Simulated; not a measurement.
# V_H (site 1) in BeH2 (Ibam), charge 0

Wanted: the geometry of V_H (site 1) at charge 0 in BeH2 (Ibam), and the states that it brings. We take a cell of 72 host atoms with 1 H taken out.

Main program and level: unnamed code; plane-wave PAW DFT, PBEsol; relaxation and single points of a defect supercell.

## Step 1: Set-up

The cell holds 71 atoms: 24 Be and 47 H. Cell: a = 11.555 Å, b = 8.530 Å, c = 9.625 Å, α = 78.8°, β = 46.4°, γ = 54.8°. It derives from BeH2 (space group Ibam). Nearest the centre at fractional (0.751, 0.403, 0.338): Be12 at 1.43 Å, Be4 at 1.44 Å, H32 at 2.13 Å, H39 at 2.32 Å, H52 at 2.33 Å, H48 at 2.38 Å, H68 at 2.41 Å, H60 at 2.48 Å.

Screening for the image-charge correction: ε∞ = (3.63, 3.74, 3.59), ε0 = (4.37, 5.16, 5.26), from a response run on this crystal (DFPT, PBEsol) at that run's own cell.

The cell's shortest repeat is 8.0 Å.

The run is spin-polarised, with the moment locked to 1 μB.

## Step 2: Geometry, PBEsol

Each atom starts 0.03 Å or so off its site in a random direction. Forces are taken at the zone centre alone. The electron count is odd, so at least one spin is unpaired; this run locks the moment at 1 μB.

The input, q0_M1.relax_smeared/input.yaml:

```yaml
crystal:
  lattice:
    - [0.0, 8.75735955, 7.53777216]
    - [3.99332615, 0.0, 7.53777216]
    - [3.99332615, 8.75735955, 0.0]
  atoms:
    - { symbol: Be, position: [0.125, 0.625, 0.375] }
    - { symbol: Be, position: [0.375, 0.875, 0.625] }
    - { symbol: Be, position: [0.625, 0.125, 0.875] }
    - { symbol: Be, position: [0.875, 0.375, 0.125] }
    - { symbol: Be, position: [0.125, 0.625, 0.875] }
    - { symbol: Be, position: [0.375, 0.875, 0.125] }
    - { symbol: Be, position: [0.625, 0.125, 0.375] }
    - { symbol: Be, position: [0.875, 0.375, 0.625] }
    - { symbol: Be, position: [0.02468412, 0.47531588, 0.64340939] }
    - { symbol: Be, position: [0.27468412, 0.72531588, 0.89340939] }
    - { symbol: Be, position: [0.52468412, 0.97531588, 0.14340939] }
    - { symbol: Be, position: [0.77468412, 0.22531588, 0.39340939] }
    - { symbol: Be, position: [0.14340939, 0.35659061, 0.02468412] }
    - { symbol: Be, position: [0.39340939, 0.60659061, 0.27468412] }
    - { symbol: Be, position: [0.64340939, 0.85659061, 0.52468412] }
    - { symbol: Be, position: [0.89340939, 0.10659061, 0.77468412] }
    - { symbol: Be, position: [0.10659061, 0.89340939, 0.22531588] }
    - { symbol: Be, position: [0.35659061, 0.14340939, 0.47531588] }
    - { symbol: Be, position: [0.60659061, 0.39340939, 0.72531588] }
    - { symbol: Be, position: [0.85659061, 0.64340939, 0.97531588] }
    - { symbol: Be, position: [0.22531588, 0.77468412, 0.60659061] }
    - { symbol: Be, position: [0.47531588, 0.02468412, 0.85659061] }
    - { symbol: Be, position: [0.72531588, 0.27468412, 0.10659061] }
    - { symbol: Be, position: [0.97531588, 0.52468412, 0.35659061] }
    - { symbol: H, position: [0.16190418, 0.99209117, 0.24854513] }
    - { symbol: H, position: [0.41190418, 0.24209117, 0.49854513] }
    - { symbol: H, position: [0.66190418, 0.49209117, 0.74854513] }
    - { symbol: H, position: [0.91190418, 0.74209117, 0.99854513] }
    - { symbol: H, position: [0.00790883, 0.83809582, 0.40254049] }
    - { symbol: H, position: [0.25790883, 0.08809582, 0.65254049] }
    - { symbol: H, position: [0.50790883, 0.33809582, 0.90254049] }
    - { symbol: H, position: [0.75790883, 0.58809582, 0.15254049] }
    - { symbol: H, position: [0.24854513, 0.59745951, 0.66190418] }
    - { symbol: H, position: [0.49854513, 0.84745951, 0.91190418] }
    - { symbol: H, position: [0.74854513, 0.09745951, 0.16190418] }
    - { symbol: H, position: [0.99854513, 0.34745951, 0.41190418] }
    - { symbol: H, position: [0.09745951, 0.74854513, 0.99209117] }
    - { symbol: H, position: [0.34745951, 0.99854513, 0.24209117] }
    - { symbol: H, position: [0.59745951, 0.24854513, 0.49209117] }
    - { symbol: H, position: [0.84745951, 0.49854513, 0.74209117] }
    - { symbol: H, position: [0.21958051, 0.78041949, 0.46069034] }
    - { symbol: H, position: [0.46958051, 0.03041949, 0.71069034] }
    - { symbol: H, position: [0.71958051, 0.28041949, 0.96069034] }
    - { symbol: H, position: [0.96958051, 0.53041949, 0.21069034] }
    - { symbol: H, position: [0.21069034, 0.28930966, 0.46958051] }
    - { symbol: H, position: [0.46069034, 0.53930966, 0.71958051] }
    - { symbol: H, position: [0.71069034, 0.78930966, 0.96958051] }
    - { symbol: H, position: [0.96069034, 0.03930966, 0.21958051] }
    - { symbol: H, position: [0.03041949, 0.46958051, 0.78930966] }
    - { symbol: H, position: [0.28041949, 0.71958051, 0.03930966] }
    - { symbol: H, position: [0.53041949, 0.96958051, 0.28930966] }
    - { symbol: H, position: [0.78041949, 0.21958051, 0.53930966] }
    - { symbol: H, position: [0.03930966, 0.96069034, 0.78041949] }
    - { symbol: H, position: [0.28930966, 0.21069034, 0.03041949] }
    - { symbol: H, position: [0.53930966, 0.46069034, 0.28041949] }
    - { symbol: H, position: [0.78930966, 0.71069034, 0.53041949] }
    - { symbol: H, position: [0.15254049, 0.50145487, 0.25790883] }
    - { symbol: H, position: [0.40254049, 0.75145487, 0.50790883] }
    - { symbol: H, position: [0.65254049, 0.00145487, 0.75790883] }
    - { symbol: H, position: [0.90254049, 0.25145487, 0.00790883] }
    - { symbol: H, position: [0.00145487, 0.65254049, 0.58809582] }
    - { symbol: H, position: [0.25145487, 0.90254049, 0.83809582] }
    - { symbol: H, position: [0.50145487, 0.15254049, 0.08809582] }
    - { symbol: H, position: [0.75145487, 0.40254049, 0.33809582] }
    - { symbol: H, position: [0.24209117, 0.41190418, 0.84745951] }
    - { symbol: H, position: [0.49209117, 0.66190418, 0.09745951] }
    - { symbol: H, position: [0.74209117, 0.91190418, 0.34745951] }
    - { symbol: H, position: [0.99209117, 0.16190418, 0.59745951] }
    - { symbol: H, position: [0.08809582, 0.25790883, 0.00145487] }
    - { symbol: H, position: [0.33809582, 0.50790883, 0.25145487] }
    - { symbol: H, position: [0.58809582, 0.75790883, 0.50145487] }
    - { symbol: H, position: [0.83809582, 0.00790883, 0.75145487] }
  supercell: [1, 1, 1]
  defects: [{ vacancy: 63 }]
basis:
  ecutwfc: 420
  xc_grid: 2
hamiltonian:
  xc: pbesol
kpoints:
  mp_grid: { grid: [1, 1, 1] }
magnetization:
  spin_polarized: true
  initial_magnetization: 1
  spin_locking: { lock_magnetization: hard }
scf:
  occupations: { method: fermi_dirac, width: 0.01 }
  max_iter: 100
output:
  forces: true
  charged_corrections: { epsilon: [3.63, 3.74, 3.59], static_epsilon: [4.37, 5.16, 5.26] }
relax:
  f_tol: 0.01
  max_steps: 80
  random_displacement: { amplitude: 0.03, seed: 7 }
checkpoint:
  write: "../q0_M1.relax_smeared.run"
  compress: false
  write_wavefunctions: true
  write_every: 100000
```

Run with:

```console
> dft run input.yaml --threads 4 --pin off --max-ram 7536MiB --backend cpu --events-out ev --progress --plain --runs-dir out
```

Numbers of over 12 decimals in the logs are rounded to 6 here.

The program printed:

```text
[... repeated set-up lines and file paths are left out, and long positions are rounded to six places ...]
Engine: dft, x86_64-unknown-linux-gnu
Pseudopotentials: kind: paw
Pseudopotential: Be, paw, valence charge 2, recommended cutoff 420 eV (normal), Be.paw
Pseudopotential: H, paw, valence charge 1, recommended cutoff 420 eV (normal), H.paw
Functional definition: PBEsol
  exchange = pbesol_x
  correlation = pbesol_c
Crystal: 71 atoms, lattice volume = 527.207 Å³
Basis set: ecut = 420 eV, 10305 PW (Γ), exchange–correlation on 160×120×144 points (8 copies of the dense FFT grid, shifted against one another)
Bands: 119, of which v1, the nominal top of the filled ones, is band 48 counted from 1 (47 counted from 0)
Symmetry: 1 space group operations
k-points: 1
Non-local potential: Be, projectors of the file, l = 0: 2, l = 1: 2, l = 2: 1
Non-local potential: H, projectors of the file, l = 0: 2, l = 1: 1
PAW form: soft (Blöchl's): semilocal exchange-correlation on the pseudo side does not see the compensation charge
PAW frozen core: Be, regenerated for the run's functional, and the local potential with it (the file was generated under x = pbe(κ = 0.804, μ = 0.219515), c = pbe(β = 0.066725))
PAW one-centre angular grid: Be, 110 points (default); XC on 64 Gauss nodes
PAW one-centre angular grid: H, 110 points (default); XC on 64 Gauss nodes
Initial density: superposition of atomic densities (chi_scale 0.1, normalization cell, long waves kept (reshape's long-wave potential 0.02 eV rms))
Starting moments: Σ|m| = 1 μB on 71 of 71 sites
Initial wavefunctions: pseudopotential atomic-orbital guess
Functional: x = pbesol(κ = 0.804, μ = 0.123457), c = pbesol(β = 0.046)
SCF iter   1: F=—  HF=-2914.884271 eV  |F-HF|=—  |Δ(HF+E_count)|=         —  Δρ=4.40e-2 (↑4.27e-2 ↓4.40e-2)  dr2=3.40e1  dr2_m=9.04e-2  M=1.000 μB ∫|m|=1.019 μB  β_m=0.30  ethr=3.10e-3  ⟨swp⟩=7.0  Hψ=1410  notcnv=0  defer=48
preconditioner: auto → Resta (q_TF=auto, 2.050 Å⁻¹)  ε∞=2.6  [insulator: Δε(μ)=1.584 eV  Ē_g=12.342 eV  σ=0.010 eV  W_gap=1.00  n_scr=78 (ndim 8)  ℏωp=15.8 eV  f_vac=0.000  D(μ)=0.00/eV (n_scr^D=0)  ε∞_Penn≈2.6]
spin=Collinear: Resta preconditioning applied to the charge; magnetization (m = ρ↑ − ρ↓) channel mixes plain (no charge-response kernel on spin).
SCF iter   2: F=—  HF=-2908.981869 eV  |F-HF|=—  |Δ(HF+E_count)|=    5.90e0  Δρ=3.06e-2 (↑2.96e-2 ↓3.06e-2)  dr2=1.71e1  dr2_m=5.30e-2  M=1.000 μB ∫|m|=1.018 μB  β_m=0.65  ethr=3.10e-3  ⟨swp⟩=3.0  Hψ=372  notcnv=0  defer=114
SCF iter   3: F=—  HF=-2903.245114 eV  |F-HF|=—  |Δ(HF+E_count)|=    5.74e0  Δρ=2.13e-3 (↑2.13e-3 ↓2.04e-3)  dr2=5.75e-2  dr2_m=4.33e-4  M=1.000 μB ∫|m|=1.058 μB  β_m=0.78  ethr=3.10e-3  ⟨swp⟩=2.0  Hψ=293  notcnv=0  defer=120
SCF iter   4: F=—  HF=-2903.293942 eV  |F-HF|=—  |Δ(HF+E_count)|=   4.88e-2  Δρ=5.32e-4 (↑5.32e-4 ↓5.11e-4)  dr2=5.93e-3  dr2_m=3.07e-5  M=1.000 μB ∫|m|=1.064 μB  β_m=0.89  ethr=6.06e-5  ⟨swp⟩=2.5  Hψ=361  notcnv=0  defer=135
SCF iter   5: F=—  HF=-2903.301149 eV  |F-HF|=—  |Δ(HF+E_count)|=   7.21e-3  Δρ=6.55e-5 (↑6.39e-5 ↓6.55e-5)  dr2=9.23e-5  dr2_m=6.37e-7  M=1.000 μB ∫|m|=1.066 μB  β_m=0.91  ethr=6.24e-6  ⟨swp⟩=2.0  Hψ=206  notcnv=0  defer=135
SCF iter   6: F=—  HF=-2903.301329 eV  |F-HF|=—  |Δ(HF+E_count)|=   1.80e-4  Δρ=1.70e-5 (↑1.70e-5 ↓1.70e-5)  dr2=6.03e-6  dr2_m=7.11e-8  M=1.000 μB ∫|m|=1.067 μB  β_m=0.96  ethr=9.72e-8  ⟨swp⟩=2.0  Hψ=199  notcnv=0  defer=135
SCF iter   7: F=-2903.301340 eV  HF=-2903.301340 eV  |F-HF|=3.89e-8  |Δ(HF+E_count)|=   1.12e-5  Δρ=2.86e-6 (↑2.75e-6 ↓2.86e-6)  dr2=2.07e-7  dr2_m=8.97e-10  M=1.000 μB ∫|m|=1.066 μB  ethr=2.63e-9  ⟨swp⟩=3.0  Hψ=436  notcnv=0
SCF 1 converged in 7 iterations: F = -2903.301340 eV  dr2 = 2.07e-7
  greatest PAW one-centre occupation: 0.385 electrons in one spin orbital (limit 2), on the Be atom at site 11 (counted from 0), in its partial waves of l = 0
relax step   1: F+E_penalty+E_count = -2903.30133978 eV  Δ(F+E_penalty+E_count) = +0.000e0 eV  max|allowed force component| = 6.156e-1 eV/Å  Δτ_max = 0.0000 Å  (7 SCF iters, dr2 threshold 2.50e-6 eV, accepted)
[... the SCF cycles and remarks between the steps are left out from here to the last step ...]
relax step   2: F+E_penalty+E_count = -2903.55024689 eV  Δ(F+E_penalty+E_count) = -2.489e-1 eV  max|allowed force component| = 2.663e-1 eV/Å  Δτ_max = 0.0849 Å  (5 SCF iters, dr2 threshold 2.37e-5 eV, accepted)
relax step   3: F+E_penalty+E_count = -2903.61072614 eV  Δ(F+E_penalty+E_count) = -6.048e-2 eV  max|allowed force component| = 3.086e-2 eV/Å  Δτ_max = 0.1434 Å  (6 SCF iters, dr2 threshold 4.43e-6 eV, accepted)
SCF iter   1: F=—  HF=-2903.616307 eV  |F-HF|=—  |Δ(HF+E_count)|=         —  Δρ=1.06e-3 (↑1.01e-3 ↓1.06e-3)  dr2=1.37e-2  dr2_m=3.44e-5  M=1.000 μB ∫|m|=1.071 μB  β_m=0.30  ethr=1.46e-4  ⟨swp⟩=5.5  Hψ=669  notcnv=0  defer=121
SCF iter   2: F=—  HF=-2903.614591 eV  |F-HF|=—  |Δ(HF+E_count)|=   1.72e-3  Δρ=7.54e-4 (↑7.13e-4 ↓7.54e-4)  dr2=6.86e-3  dr2_m=2.00e-5  M=1.000 μB ∫|m|=1.071 μB  β_m=0.65  ethr=1.44e-5  ⟨swp⟩=1.5  Hψ=275  notcnv=0  defer=135
SCF iter   3: F=—  HF=-2903.612907 eV  |F-HF|=—  |Δ(HF+E_count)|=   1.68e-3  Δρ=2.45e-5 (↑2.45e-5 ↓2.22e-5)  dr2=1.15e-5  dr2_m=4.33e-7  M=1.000 μB ∫|m|=1.072 μB  β_m=0.70  ethr=7.22e-6  ⟨swp⟩=2.5  Hψ=186  notcnv=0  defer=135
SCF iter   4: F=—  HF=-2903.612968 eV  |F-HF|=—  |Δ(HF+E_count)|=   6.11e-5  Δρ=8.60e-6 (↑8.60e-6 ↓7.69e-6)  dr2=1.06e-6  dr2_m=5.59e-8  M=1.000 μB ∫|m|=1.072 μB  β_m=0.85  ethr=1.21e-8  ⟨swp⟩=2.0  Hψ=185  notcnv=0  defer=135
iter 5 did not close the SCF: its close was put off for a magnetic moment that had not settled (scf_convergence_deferred on its scf_iter line)
SCF iter   5: F=-2903.612969 eV  HF=-2903.612969 eV  |F-HF|=2.68e-8  |Δ(HF+E_count)|=   7.83e-7  Δρ=1.21e-6 (↑1.11e-6 ↓1.21e-6)  dr2=2.84e-8  dr2_m=1.26e-9  M=1.000 μB ∫|m|=1.072 μB  β_m=0.91  ethr=1.05e-10  ⟨swp⟩=4.0  Hψ=475  notcnv=0
SCF iter   6: F=-2903.612969 eV  HF=-2903.612969 eV  |F-HF|=1.30e-9  |Δ(HF+E_count)|=   3.28e-8  Δρ=2.46e-7 (↑2.46e-7 ↓2.23e-7)  dr2=1.31e-9  dr2_m=5.49e-11  M=1.000 μB ∫|m|=1.072 μB  ethr=2.99e-11  ⟨swp⟩=1.0  Hψ=444  notcnv=0
SCF 4 converged in 6 iterations: F = -2903.612969 eV  dr2 = 1.31e-9
relax step   4: F+E_penalty+E_count = -2903.61296895 eV  Δ(F+E_penalty+E_count) = -2.243e-3 eV  max|allowed force component| = 8.569e-3 eV/Å  Δτ_max = 0.0420 Å  (6 SCF iters, accepted)
NSCF: frozen V_eff on 1 k-points
the band table was solved once a step of the walk had ended and its energy, with any forces and stress, was formed, with the checks that follow a solve (1411 applications of the Hamiltonian). They found nothing against the state; [...]
SCF converged after 6 iterations
Stability checked in part: among states of this total moment the steps that led to this state did not find it unstable. No probe was made; neither looks for a lower state of another moment (fixed_total_moment; see scf.lower_state_search)
Magnetization: 1.0000 μB (48.0000 up, 47.0000 down)
Absolute magnetization: 1.0725 μB (∫|ρ↑−ρ↓|, with the PAW one-centre terms)
Spin contamination: 0.0025 ħ² per cell (⟨S²⟩ above its minimum at these occupations)
Per-site moments (μB) at R_I (Å): [(0.00131786, 0.590612), (0.000307935, 0.590935), (0.000177452, 0.589738), [... 68 left out ...]
Free energy (F): -2903.612969 eV
Harris-Foulkes:  -2903.612969 eV  (|F-HF|=1.30e-9)
Internal energy: -2903.612969 eV  (E = F + TS)
E sigma→0 (E₀):  -2903.612969 eV
Fermi energy:    2.013230 (↑ 2.632695, ↓ 0.850482) eV
--- Per-component energies (eV) ---
  E_band       = -329.879301
  E_kinetic    = 1127.650273
  E_local      = -1027.013967  (includes V_loc(G=0)·N_el)
  E_nonlocal   = 183.754572
  E_hartree    = 237.272621
  E_xc         = -874.474759
  E_vxc        = -1024.798739  (∫ρ·V_xc dr)
  E_paw        = -1398.081441  (= ΣΔE_a)
  E_vpaw       = -63.955428  (= ΣTr[D̂ρ^β])
  E_aug_tail   = -0.061232  (compensation charges beyond the density's cutoff)
  E_ewald      = -1152.887787
  E_core_change = 0.228752  (= ΣΔE_core)
  E_smearing   = -0.000000  (= −TS)
  E_closure    = 0.000000  (closes the sum)
  Σ components = -2903.612969   (vs F -2903.612969, Δ=0.00e0)
--- Forces (eV/Å), atoms counted from 1 ---
  atom   1  Be     0.00114533    -0.00308195     0.00096056
  atom   2  Be    -0.00213150     0.00086174     0.00168698
  [... 1 atom left out ...]
  atom   4  Be    -0.00090048    -0.00831487    -0.00104088
  [... 7 atoms left out ...]
  atom  12  Be     0.00582426     0.00856881     0.00460943
  [... 19 atoms left out ...]
  atom  32  H     -0.00247177     0.00238342     0.00136605
  [... 6 atoms left out ...]
  atom  39  H      0.00431760     0.00366704     0.00218293
  [... 6 atoms left out ...]
  atom  46  H     -0.00165124    -0.00046572     0.00141935
  [... 1 atom left out ...]
  atom  48  H     -0.00334067     0.00040796    -0.00019625
  [... 3 atoms left out ...]
  atom  52  H     -0.00674340    -0.00251459     0.00147182
  [... 7 atoms left out ...]
  atom  60  H     -0.00607084     0.00030117     0.00269631
  [... 7 atoms left out ...]
  atom  68  H     -0.00082743    -0.00100603    -0.00301285
  [... 1 atom left out ...]
  atom  70  H     -0.00075825     0.00141989    -0.00138741
  [... 1 atom left out ...]
  max |Σ_I F_I| component: 1.13e-5 eV/Å
--- Band table (eV) ---
  k-point 0 ↑: bands = ["-8.1270", "-6.7192", "-6.6071", "-6.5654", [... 111 left out ...] "12.3433", "12.3649", "12.4058", "12.4873"]
  k-point 0 ↓: bands = ["-8.0989", "-6.6958", "-6.5896", "-6.5374", [... 111 left out ...] "12.3858", "12.3925", "12.4589", "12.5882"]
--- Relaxed structure (4 steps of the walk, 4 accepted, 0 SCFs on fresh bases) ---
  F+E_penalty+E_count = -2903.61296895 eV   max|allowed force component| = 8.569e-3 eV/Å
  atoms:
    - { symbol: Be, position: [0.125248, 0.625009, 0.375894] }
    - { symbol: Be, position: [0.374224, 0.874445, 0.626032] }
    [... 1 atom left out ...]
    - { symbol: Be, position: [0.876926, 0.371012, 0.117131] }
    [... 7 atoms left out ...]
    - { symbol: Be, position: [0.780223, 0.219438, 0.383318] }
    [... 19 atoms left out ...]
    - { symbol: H, position: [0.758852, 0.586465, 0.158197] }
    [... 6 atoms left out ...]
    - { symbol: H, position: [0.599959, 0.243287, 0.496263] }
    [... 6 atoms left out ...]
    - { symbol: H, position: [0.462818, 0.543496, 0.714593] }
    [... 1 atom left out ...]
    - { symbol: H, position: [0.966606, 0.036522, 0.213342] }
    [... 3 atoms left out ...]
    - { symbol: H, position: [0.790980, 0.242018, 0.517009] }
    [... 7 atoms left out ...]
    - { symbol: H, position: [0.904174, 0.259141, -0.008409] }
    [... 7 atoms left out ...]
    - { symbol: H, position: [0.082767, 0.253164, 0.015914] }
    [... 1 atom left out ...]
    - { symbol: H, position: [0.586611, 0.756918, 0.505078] }
    [... 1 atom left out ...]
```

Run time: 5.3 s. Hardware: 4 threads of AMD EPYC 9R45, shared host; peak memory 0.94 GiB.

The steps of the relaxation:

```
step  energy less that of the first step (eV)  largest force component (eV/Å)
   1                                   0.0000                          0.6156
   2                                  -0.2489                          0.2663
   3                                  -0.3094                          0.0309
   4                                  -0.3116                          0.0086
```

The atoms that moved most (Å, from the sites as typed, ahead of the random displacement, the mean shift of all atoms taken out):

```
atom      dx      dy      dz  length
 H52  -0.001  -0.101   0.249   0.269
 H60  -0.036  -0.126   0.071   0.149
 H31  -0.088  -0.085   0.011   0.123
 H68   0.037   0.082  -0.076   0.118
 H43   0.007   0.025  -0.075   0.079
Be19  -0.042  -0.040   0.052   0.078
Be12  -0.065  -0.038  -0.002   0.075
 Be4  -0.049  -0.050  -0.015   0.071
```

The largest force component ends at 0.0086 eV/Å, within the tolerance of 0.01 eV/Å. The energy fell by 0.31 eV, counted from the randomly displaced start.

The atoms nearest to the centre after the run:

```
atom  distance (Å)
Be12         1.441
 Be4         1.489
 H32         2.089
 H52         2.121
 H68         2.331
 H39         2.343
 H48         2.400
 H46         2.470
 H70         2.525
```

[end of part 1 of 2]

[Logs are printed without paths, hosts, clocks, repeated set-up lines and the standing remarks that a program may print on its own settings, such as how far it seeks lower states.]

[Hosts, paths, dates, database ids (printed as entryN), source tags and the programs' standing remarks are cut or masked in the printed files.]

[A defect's name tells the site on which it was built; relaxed atoms can leave that site.]

[For some hosts the program warned that the k-mesh of the response run may be too coarse for force constants and the static dielectric constant; such warnings are not shown here.]
